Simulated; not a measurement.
# Charge state +2 of Sb_B in BP (F-43m)

One charge state (+2) of a substitutional impurity in BP (F-43m), run in a cell of 54 host atoms with 1 B taken out and 1 Sb put in.

Calculated with an electronic-structure code; plane-wave PAW DFT, r2SCAN; relaxation and single points of a defect supercell at fixed charge in a uniform background.

### Step 1. The starting structure

The cell holds 54 atoms: 26 B, 27 P and 1 Sb. Its edges and angles: a = 9.623 Å, b = 9.623 Å, c = 9.623 Å, α = 60.0°, β = 60.0°, γ = 60.0°. It derives from BP (space group F-43m). Nearest the centre at fractional (0.667, 0.333, 0.667): Sb47 at 0.00 Å, P22 at 1.96 Å, P40 at 1.96 Å, P24 at 1.96 Å, P28 at 1.96 Å, B41 at 3.21 Å, B35 at 3.21 Å, B29 at 3.21 Å. The cell carries charge +2.

Coordinates:

```xyz
54
Lattice="0.0000 6.8046 6.8046 6.8046 0.0000 6.8046 6.8046 6.8046 0.0000" Properties=species:S:1:pos:R:3 pbc="T T T"
B     0.0000    0.0000    0.0000
P     3.4023    3.4023    3.4023
B     2.2682    2.2682    0.0000
P     5.6705    5.6705    3.4023
B     4.5364    4.5364    0.0000
P     7.9386    7.9386    3.4023
B     2.2682    0.0000    2.2682
P     5.6705    3.4023    5.6705
B     4.5364    2.2682    2.2682
P     7.9386    5.6705    5.6705
B     6.8046    4.5364    2.2682
P    10.2068    7.9386    5.6705
B     4.5364    0.0000    4.5364
P     7.9386    3.4023    7.9386
B     6.8046    2.2682    4.5364
P    10.2068    5.6705    7.9386
B     9.0727    4.5364    4.5364
P    12.4750    7.9386    7.9386
B     0.0000    2.2682    2.2682
P     3.4023    5.6705    5.6705
B     2.2682    4.5364    2.2682
P     5.6705    7.9386    5.6705
B     4.5364    6.8046    2.2682
P     7.9386   10.2068    5.6705
B     2.2682    2.2682    4.5364
P     5.6705    5.6705    7.9386
B     4.5364    4.5364    4.5364
P     7.9386    7.9386    7.9386
B     6.8046    6.8046    4.5364
P    10.2068   10.2068    7.9386
B     4.5364    2.2682    6.8046
P     7.9386    5.6705   10.2068
B     6.8046    4.5364    6.8046
P    10.2068    7.9386   10.2068
B     9.0727    6.8046    6.8046
P    12.4750   10.2068   10.2068
B     0.0000    4.5364    4.5364
P     3.4023    7.9386    7.9386
B     2.2682    6.8046    4.5364
P     5.6705   10.2068    7.9386
B     4.5364    9.0727    4.5364
P     7.9386   12.4750    7.9386
B     2.2682    4.5364    6.8046
P     5.6705    7.9386   10.2068
B     4.5364    6.8046    6.8046
P     7.9386   10.2068   10.2068
Sb    6.8046    9.0727    6.8046
P    10.2068   12.4750   10.2068
B     4.5364    4.5364    9.0727
P     7.9386    7.9386   12.4750
B     6.8046    6.8046    9.0727
P    10.2068   10.2068   12.4750
B     9.0727    9.0727    9.0727
P    12.4750   12.4750   12.4750
```

Screening for the image-charge correction: ε∞ = 9.31, ε0 = 9.42, computed on the host (DFPT, PBEsol, on the r2SCAN cell), and a cell off the functional's own equilibrium shifts the ionic part.

The cell's shortest repeat is 9.6 Å.

### Step 2. Relaxing the atoms, r2SCAN

Each atom starts 0.05 Å or so off its site in a random direction: a symmetric start keeps its symmetry, and would miss off-centre moves and Jahn–Teller distortions. Forces are taken on a 2×2×2 shifted mesh. The cell holds 2 electrons fewer than the neutral one, with a uniform background that keeps it neutral on the whole.

qp2.relax/input.yaml

```yaml
crystal:
  lattice:
    - [0.0, 2.26818541, 2.26818541]
    - [2.26818541, 0.0, 2.26818541]
    - [2.26818541, 2.26818541, 0.0]
  atoms:
    - { symbol: B, position: [0.0, 0.0, 0.0] }
    - { symbol: P, position: [0.75, 0.75, 0.75] }
  supercell: [3, 3, 3]
  defects: [{ substitution: { at: 46, symbol: Sb } }]
total_charge: 2
basis:
  ecutwfc: 500
  xc_grid: 2
hamiltonian:
  xc: r2scan
  pseudopotentials: { kind: paw, paw: { folder: soft_1 } }
kpoints:
  mp_grid: { grid: [2, 2, 2], shift: [0.5, 0.5, 0.5] }
scf:
  occupations: { method: fixed }
  max_iter: 100
output:
  forces: true
  charged_corrections: { epsilon: 9.31, static_epsilon: 9.42 }
relax:
  f_tol: 0.02
  max_steps: 80
  random_displacement: { amplitude: 0.05, seed: 2412 }
checkpoint:
  write: "../qp2.relax.run"
  compress: false
  write_wavefunctions: true
  write_every: 100000
```

The run is started by

```
dft run input.yaml --threads 4 --pin off --max-ram 7536MiB --backend cpu --events-out ev --progress --plain --runs-dir out
```

Numbers of over 12 decimals in the logs are rounded to 6 here.

Output:

```text
[... repeated set-up lines and file paths are left out, and long positions are rounded to six places ...]
Engine: dft, x86_64-unknown-linux-gnu
Pseudopotentials: kind: paw
Pseudopotential: B, paw, valence charge 3, recommended cutoff 500 eV (meta_gga), soft_1/B.paw
Pseudopotential: P, paw, valence charge 5, recommended cutoff 500 eV (meta_gga), soft_1/P.paw
Pseudopotential: Sb, paw, valence charge 15, recommended cutoff 500 eV (meta_gga), soft_1/Sb.paw
Functional definition: r2SCAN
  parameter k0 = 0.174
  parameter k1 = 0.065
  parameter a1 = 4.9479
  exchange = r2scan_x(k0 = k0, k1 = k1, a1 = a1)
  correlation = r2scan_c
Crystal: 54 atoms, lattice volume = 630.129 Å³
Basis set: ecut = 500 eV, 16049 PW (Γ), exchange–correlation on 144×144×144 points (8 copies of the dense FFT grid, shifted against one another)
Bands: 167, of which v1, the nominal top of the filled ones, is band 113 counted from 1 (112 counted from 0)
Symmetry: 1 space group operations
k-points: 4 of 8 (time reversal used)
Non-local potential: B, projectors of the file, l = 0: 2, l = 1: 2, l = 2: 1
Non-local potential: P, projectors of the file, l = 0: 2, l = 1: 2, l = 2: 1
Non-local potential: Sb, projectors of the file, l = 0: 2, l = 1: 2, l = 2: 2, l = 3: 1
PAW form: soft (Blöchl's): semilocal exchange-correlation on the pseudo side does not see the compensation charge
PAW frozen core: B, regenerated for the run's functional (the file was generated under x = pbe(κ = 0.804, μ = 0.219515), c = pbe(β = 0.066725))
PAW frozen core: P, regenerated for the run's functional (the file was generated under x = pbe(κ = 0.804, μ = 0.219515), c = pbe(β = 0.066725))
PAW frozen core: Sb, regenerated for the run's functional (the file was generated under x = pbe(κ = 0.804, μ = 0.219515), c = pbe(β = 0.066725))
PAW one-centre angular grid: B, 302 points (default); XC on 223 of its mesh's 2233 points in the sphere
PAW one-centre angular grid: P, 302 points (default); XC on 160 Gauss nodes
PAW one-centre angular grid: Sb, 590 points (default); XC on 160 Gauss nodes
Initial density: superposition of atomic densities (chi_scale 0.1, normalization cell, long waves kept (reshape's long-wave potential 0.02 eV rms))
Initial wavefunctions: pseudopotential atomic-orbital guess
Functional: x = r2scan, c = r2scan; τ floored in thin density (d = 2e-4 eV/Å³)
SCF iter   1: F=—  HF=-31106.548937 eV  |F-HF|=—  |Δ(HF+E_count)|=         —  Δρ=8.70e-2  dr2=5.17e1  dr2_τ=5.58e0  ethr=3.10e-3  ⟨swp⟩=7.8  Hψ=2806  notcnv=0  defer=203
preconditioner: auto → Resta (q_TF=auto, 2.300 Å⁻¹)  ε∞=4.4  [insulator: Δε(μ)=1.999 eV  Ē_g=11.733 eV  n_scr=136 (ndim 8)  ℏωp=21.7 eV  f_vac=0.000  ε∞_Penn≈4.4]
SCF iter   2: F=—  HF=-31096.998535 eV  |F-HF|=—  |Δ(HF+E_count)|=    9.55e0  Δρ=4.37e-2  dr2=1.16e1  dr2_τ=2.47e-1  ethr=3.10e-3  ⟨swp⟩=3.0  Hψ=1169  notcnv=0  defer=204
SCF iter   3: F=—  HF=-31095.913976 eV  |F-HF|=—  |Δ(HF+E_count)|=    1.08e0  Δρ=8.40e-3  dr2=4.94e-1  dr2_τ=1.89e-2  ethr=3.10e-3  ⟨swp⟩=3.2  Hψ=954  notcnv=0  defer=203
SCF iter   4: F=—  HF=-31095.936218 eV  |F-HF|=—  |Δ(HF+E_count)|=   2.22e-2  Δρ=1.51e-3  dr2=1.08e-2  dr2_τ=6.99e-4  ethr=2.19e-4  ⟨swp⟩=4.0  Hψ=929  notcnv=0  defer=208
SCF iter   5: F=—  HF=-31095.941093 eV  |F-HF|=—  |Δ(HF+E_count)|=   4.88e-3  Δρ=3.41e-4  dr2=9.57e-4  dr2_τ=4.20e-5  ethr=4.76e-6  ⟨swp⟩=4.0  Hψ=957  notcnv=0  defer=208
SCF iter   6: F=—  HF=-31095.940797 eV  |F-HF|=—  |Δ(HF+E_count)|=   2.96e-4  Δρ=6.29e-5  dr2=1.84e-5  dr2_τ=1.10e-6  ethr=4.23e-7  ⟨swp⟩=2.0  Hψ=1128  notcnv=0  defer=208
SCF iter   7: F=-31095.940802 eV  HF=-31095.940802 eV  |F-HF|=3.40e-7  |Δ(HF+E_count)|=   5.33e-6  Δρ=1.33e-5  dr2=1.05e-6  dr2_τ=9.16e-8  ethr=4.42e-9  ⟨swp⟩=6.0  Hψ=2497  notcnv=0
SCF 1 converged in 7 iterations: F = -31095.940802 eV  dr2 = 1.05e-6
  greatest PAW one-centre occupation: 0.995 electrons in one spin orbital (limit 2), on the Sb atom at site 46 (counted from 0), in its partial waves of l = 2
relax step   1: F+E_penalty+E_count = -31095.94080156 eV  Δ(F+E_penalty+E_count) = +0.000e0 eV  max|allowed force component| = 1.323e1 eV/Å  Δτ_max = 0.0000 Å  (7 SCF iters, dr2 threshold 1.00e-5 eV, accepted)
[... the SCF cycles and remarks between the steps are left out from here to the last step ...]
relax step   2: F+E_penalty+E_count = -31104.78783242 eV  Δ(F+E_penalty+E_count) = -8.847e0 eV  max|allowed force component| = 4.741e0 eV/Å  Δτ_max = 0.1993 Å  (5 SCF iters, dr2 threshold 1.00e-4 eV, accepted)
relax step   3: F+E_penalty+E_count = -31108.00763331 eV  Δ(F+E_penalty+E_count) = -3.220e0 eV  max|allowed force component| = 4.222e-1 eV/Å  Δτ_max = 0.2000 Å  (5 SCF iters, dr2 threshold 1.00e-4 eV, accepted)
relax step   4: F+E_penalty+E_count = -31108.07476363 eV  Δ(F+E_penalty+E_count) = -6.713e-2 eV  max|allowed force component| = 2.080e-1 eV/Å  Δτ_max = 0.0471 Å  (5 SCF iters, dr2 threshold 1.11e-5 eV, accepted)
relax step   5: F+E_penalty+E_count = -31108.08789250 eV  Δ(F+E_penalty+E_count) = -1.313e-2 eV  max|allowed force component| = 3.538e-2 eV/Å  Δτ_max = 0.0339 Å  (5 SCF iters, dr2 threshold 2.70e-6 eV, accepted)
SCF iter   1: F=—  HF=-31108.088357 eV  |F-HF|=—  |Δ(HF+E_count)|=         —  Δρ=3.55e-4  dr2=6.64e-4  dr2_τ=4.22e-4  ethr=2.12e-6  ⟨swp⟩=6.8  Hψ=1684  notcnv=0  defer=208
SCF iter   2: F=—  HF=-31108.088576 eV  |F-HF|=—  |Δ(HF+E_count)|=   2.20e-4  Δρ=1.89e-4  dr2=1.46e-4  dr2_τ=1.51e-6  ethr=2.94e-7  ⟨swp⟩=2.5  Hψ=1129  notcnv=0  defer=207
SCF iter   3: F=—  HF=-31108.088584 eV  |F-HF|=—  |Δ(HF+E_count)|=   8.22e-6  Δρ=3.30e-5  dr2=4.04e-6  dr2_τ=1.37e-7  ethr=6.45e-8  ⟨swp⟩=2.0  Hψ=940  notcnv=0  defer=207
SCF iter   4: F=—  HF=-31108.088376 eV  |F-HF|=—  |Δ(HF+E_count)|=   2.08e-4  Δρ=6.58e-6  dr2=1.91e-7  dr2_τ=7.26e-9  ethr=1.79e-9  ⟨swp⟩=2.0  Hψ=932  notcnv=0  defer=203
SCF iter   5: F=-31108.088376 eV  HF=-31108.088376 eV  |F-HF|=2.23e-9  |Δ(HF+E_count)|=   8.10e-8  Δρ=1.33e-6  dr2=1.15e-8  dr2_τ=7.16e-10  ethr=4.42e-11  ⟨swp⟩=5.0  Hψ=2207  notcnv=0
SCF 6 converged in 5 iterations: F = -31108.088376 eV  dr2 = 1.15e-8
relax step   6: F+E_penalty+E_count = -31108.08837636 eV  Δ(F+E_penalty+E_count) = -4.839e-4 eV  max|allowed force component| = 1.505e-2 eV/Å  Δτ_max = 0.0065 Å  (5 SCF iters, accepted)
NSCF: frozen V_eff on 4 k-points
the band table was solved once a step of the walk had ended and its energy, with any forces and stress, was formed, with the checks that follow a solve (4048 applications of the Hamiltonian). They found nothing against the state; [...]
iter 1 solved again at ethr=5.08e-12 eV; its pass at ethr=3.10e-3 eV (dr2=1.15e-8 eV) is discarded
SCF iter   1: F=—  HF=-31108.088376 eV  |F-HF|=—  |Δ(HF+E_count)|=         —  Δρ=1.33e-6  dr2=1.15e-8  dr2_τ=7.16e-10  ethr=5.08e-12  ⟨swp⟩=1.0  Hψ=1868  notcnv=0
SCF iter   2: F=-31108.088376 eV  HF=-31108.088376 eV  |F-HF|=2.18e-9  |Δ(HF+E_count)|=   3.71e-9  Δρ=7.94e-7  dr2=3.08e-9  dr2_τ=5.92e-11  ethr=5.08e-12  ⟨swp⟩=3.0  Hψ=1460  notcnv=0
SCF 7 converged in 2 iterations: F = -31108.088376 eV  dr2 = 3.08e-9
NSCF: frozen V_eff on 4 k-points
the band table was solved once a step of the walk had ended and its energy, with any forces and stress, was formed, with the checks that follow a solve (2491 applications of the Hamiltonian). They found nothing against the state; [...]
SCF converged after 2 iterations
Free energy (F): -31108.088376 eV
Harris-Foulkes:  -31108.088376 eV  (|F-HF|=2.18e-9)
Internal energy: -31108.088376 eV  (E = F + TS)
E sigma→0 (E₀):  -31108.088376 eV
Fermi energy:    9.506055 eV
--- Per-component energies (eV) ---
  E_band       = 391.538033
  E_kinetic    = 3371.990757
  E_local      = -3522.567890  (includes V_loc(G=0)·N_el)
  E_nonlocal   = 1432.939187
  E_hartree    = 1301.988411
  E_xc         = -2789.240543
  E_vxc        = -2981.882359  (∫ρ·V_xc dr)
  E_paw        = -21922.748935  (= ΣΔE_a)
  E_vpaw       = -648.920414  (= ΣTr[D̂ρ^β])
  E_aug_tail   = 0.000052  (compensation charges beyond the density's cutoff)
  E_vtau       = 136.001869  (kinetic-family band-sum trace: ∫τ·v_τ [+ j·A + Jᵃ·Aᵃ] dr)
  E_ewald      = -8978.023233
  E_core_change = -2.426181  (= ΣΔE_core)
  E_smearing   = -0.000000  (= −TS)
  E_closure    = 0.000000  (closes the sum)
  E_deformation_potential = 33.501013  (in the stress; not in F)
  Σ components = -31108.088376   (vs F -31108.088376, Δ=0.00e0)
--- Forces (eV/Å), atoms counted from 1 ---
  atom   1  B     -0.00086131    -0.00023377    -0.00023710
  atom   2  P      0.00279343    -0.01503866    -0.00516857
  [... 19 atoms left out ...]
  atom  22  P     -0.01151025     0.00056886     0.00017118
  [... 1 atom left out ...]
  atom  24  P     -0.00364007     0.00888457     0.00309183
  atom  25  B      0.00658080     0.00948304    -0.00578755
  [... 2 atoms left out ...]
  atom  28  P     -0.00176608     0.00254128     0.00867479
  atom  29  B     -0.00589469    -0.00722101    -0.00560649
  [... 5 atoms left out ...]
  atom  35  B      0.00411348    -0.00400451     0.00740044
  [... 4 atoms left out ...]
  atom  40  P      0.01087840    -0.00915653    -0.00895521
  atom  41  B      0.00704342     0.00308741     0.00686401
  [... 3 atoms left out ...]
  atom  45  B      0.00645282     0.00569264     0.00129585
  [... 1 atom left out ...]
  atom  47  Sb    -0.00346506     0.00100289     0.00134431
  [... 7 atoms left out ...]
  max |Σ_I F_I| component: 1.18e-3 eV/Å
--- Charged-cell corrections in eV (Makov–Payne, q = +2.000 e, ε = 9.420) ---
  F (periodic)     = -31108.088376  (uncorrected; the corrections below are reported, never added to it)
  E_corr1          = +1.029977  (monopole, q²α_M/2εL)
  F Makov-Payne    = -31107.058400  (F + E_corr1; no measured alignment; for a localised charge, not one spread in a band: unchecked)
  no potential alignment in this run, which stands beside a crystal: run the host's input off dft write-host-input, and read the two finished runs by dft place-levels (neither reads a slab, a wire or a sheet, whose cell leaves a vacuum)
--- Band table (eV) ---
  k-point 0: bands = ["-21.0447", "-21.0420", "-21.0417", "-20.9627", [... 159 left out ...] "15.7308", "16.1321", "16.1766", "16.1771"]
  k-point 1: bands = ["-21.0447", "-21.0420", "-21.0417", "-20.9627", [... 159 left out ...] "16.0443", "16.0981", "16.1810", "16.1825"]
  [... further k-points left out ...]
--- Relaxed structure (6 steps of the walk, 6 accepted, 0 SCFs on fresh bases) ---
  F+E_penalty+E_count = -31108.08837636 eV   max|allowed force component| = 1.505e-2 eV/Å
  atoms:
    - { symbol: B, position: [0.000358, -0.000197, 0.000605] }
    - { symbol: P, position: [0.249600, 0.250450, 0.249730] }
    [... 19 atoms left out ...]
    - { symbol: P, position: [0.567936, 0.235232, 0.568273] }
    [... 1 atom left out ...]
    - { symbol: P, position: [0.568509, 0.235847, 0.960718] }
    - { symbol: B, position: [0.326434, 0.334873, 0.004405] }
    [... 2 atoms left out ...]
    - { symbol: P, position: [0.568527, 0.627655, 0.568896] }
    - { symbol: B, position: [0.326228, 0.334857, 0.667913] }
    [... 5 atoms left out ...]
    - { symbol: B, position: [0.326436, 0.671367, 0.667920] }
    [... 4 atoms left out ...]
    - { symbol: P, position: [0.960699, 0.235731, 0.568769] }
    - { symbol: B, position: [0.667590, -0.006585, 0.667849] }
    [... 3 atoms left out ...]
    - { symbol: B, position: [0.667601, 0.334813, 0.326458] }
    [... 1 atom left out ...]
    - { symbol: Sb, position: [0.666280, 0.333275, 0.666339] }
    [... 7 atoms left out ...]
```

Run time: 91 s. Hardware: 4 threads of Intel Xeon Platinum 8488C (Sapphire Rapids), shared host; peak memory 3.1 GiB; 5.8 min of CPU time.

Step by step:

```csv
step,energy less that of the first step (eV),largest force component (eV/Å)
1,0.0000,13.2347
2,-8.8470,4.7412
3,-12.0668,0.4222
4,-12.1340,0.2080
5,-12.1471,0.0354
6,-12.1476,0.0150
```

The atoms that moved most (Å, from the sites as typed, ahead of the random displacement, the mean shift of all atoms taken out):

```
atom      dx      dy      dz  length
 P22  -0.205  -0.206  -0.206   0.356
 P40  -0.198   0.202   0.202   0.348
 P24   0.201   0.200  -0.198   0.346
 P28   0.201  -0.198   0.200   0.346
 B41  -0.039   0.016  -0.039   0.057
 B45  -0.039  -0.039   0.016   0.057
 B29   0.017  -0.038  -0.039   0.057
 B11   0.019   0.038   0.038   0.057
```

The largest force component ends at 0.0150 eV/Å, within the tolerance of 0.02 eV/Å. The energy fell by 12.15 eV, counted from the randomly displaced start.

Neighbours of Sb47 at the end:

```csv
atom,distance (Å)
P24,2.313
P28,2.313
P40,2.313
P22,2.314
B41,3.257
B45,3.257
B29,3.257
B5,3.260
B9,3.260
B37,3.261
B51,3.261
B25,3.262
B35,3.262
B11,3.267
B43,3.267
B53,3.267
```

(Part 1 of 2 ends here.)

[Logs are printed without paths, hosts, clocks, repeated set-up lines and the standing remarks that a program may print on its own settings, such as how far it seeks lower states.]

[Hosts, paths, dates, database ids (printed as entryN), source tags and the programs' standing remarks are cut or masked in the printed files.]

[A defect's name tells the site on which it was built; relaxed atoms can leave that site.]

[For some hosts the program warned that the k-mesh of the response run may be too coarse for force constants and the static dielectric constant; such warnings are not shown here.]
